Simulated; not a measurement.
# HfO2 (Fm-3m): energy less the reference against strain, fitted and tested on a withheld row

System: HfO2 (Fm-3m), 2 O and 1 Hf in the cell. From the study “HfO2 (Fm-3m) under uniaxial strain along [110]”.

Method: DFT LDA, scalar-relativistic, plane waves, PAW; PAW set soft_1. Settings shared by all rows: cutoff 420 eV. Spin-orbit coupling is left out, which can matter for the heavy elements here. The PAW files were made for PBE; the program adapts parts of them to the functional of the run, but their partial waves stay those of PBE, an approximation that was not tested in this session. Only the zone centre was solved, so an instability at another wavevector cannot show here.

Stress is positive in compression; energies are extrapolated to zero smearing, and E0 is that at rest; the edges not held and the atoms are relaxed in each cell.

The table, with one value held back:

| strain (%) | energy less the reference (meV/atom) |
| --- | --- |
| -4 | 13.57 |
| -3 | ? |
| -2 | 3.23 |
| -1 | 0.76 |
| 0 | 0.00 |
| 1 | 0.73 |
| 2 | 3.06 |
| 3 | 6.91 |
| 4 | 12.22 |

**Question.** Fit the rows given and predict the energy less the reference at strain = -3 %.

**Law.** Counted from rest, the energy starts with the square of the strain, and a cubic term holds the first anharmonic part. In symbols, E = c2 x² + c3 x³, x in %, with energy less the reference in meV/atom.

**Fit.** Least squares on 7 rows gives c2 = 0.80394 and c3 = -0.01067.

| strain (%) | computed | fit | computed − fit |
| --- | --- | --- | --- |
| -4 | 13.57 | 13.546 | 0.024 |
| -2 | 3.23 | 3.301 | -0.071 |
| -1 | 0.76 | 0.815 | -0.055 |
| 1 | 0.73 | 0.793 | -0.063 |
| 2 | 3.06 | 3.130 | -0.070 |
| 3 | 6.91 | 6.947 | -0.037 |
| 4 | 12.22 | 12.180 | 0.040 |

The cubic term is negative, so stretching costs less than compression of the same size.

**Prediction.** At strain = -3 % the law predicts 7.524 meV/atom. The computed value is 7.46 meV/atom, 0.064 below the prediction. The row lies between fitted rows, so this is an interpolation. The miss is about equal to the rms residual of the fit, 0.054.

Measured cost of this study's runs, whether or not they are used above (LDA, HfO2, 3 atoms, cutoff 420 eV), all on 8 threads of Arm Neoverse N1, shared host:

| run | k-mesh | runs | wall time |
| --- | --- | --- | --- |
| cell relaxation | 6×6×6 | 1 | 2.2 s |
| cell relaxation | 8×8×8 | 10 | 1.7 to 9 s each |
| DFPT phonons | 8×8×8 | 9 | 11 to 15 s each |

[Hosts, paths, dates, database ids (printed as entryN), source tags and the programs' standing remarks are cut or masked in the printed files.]
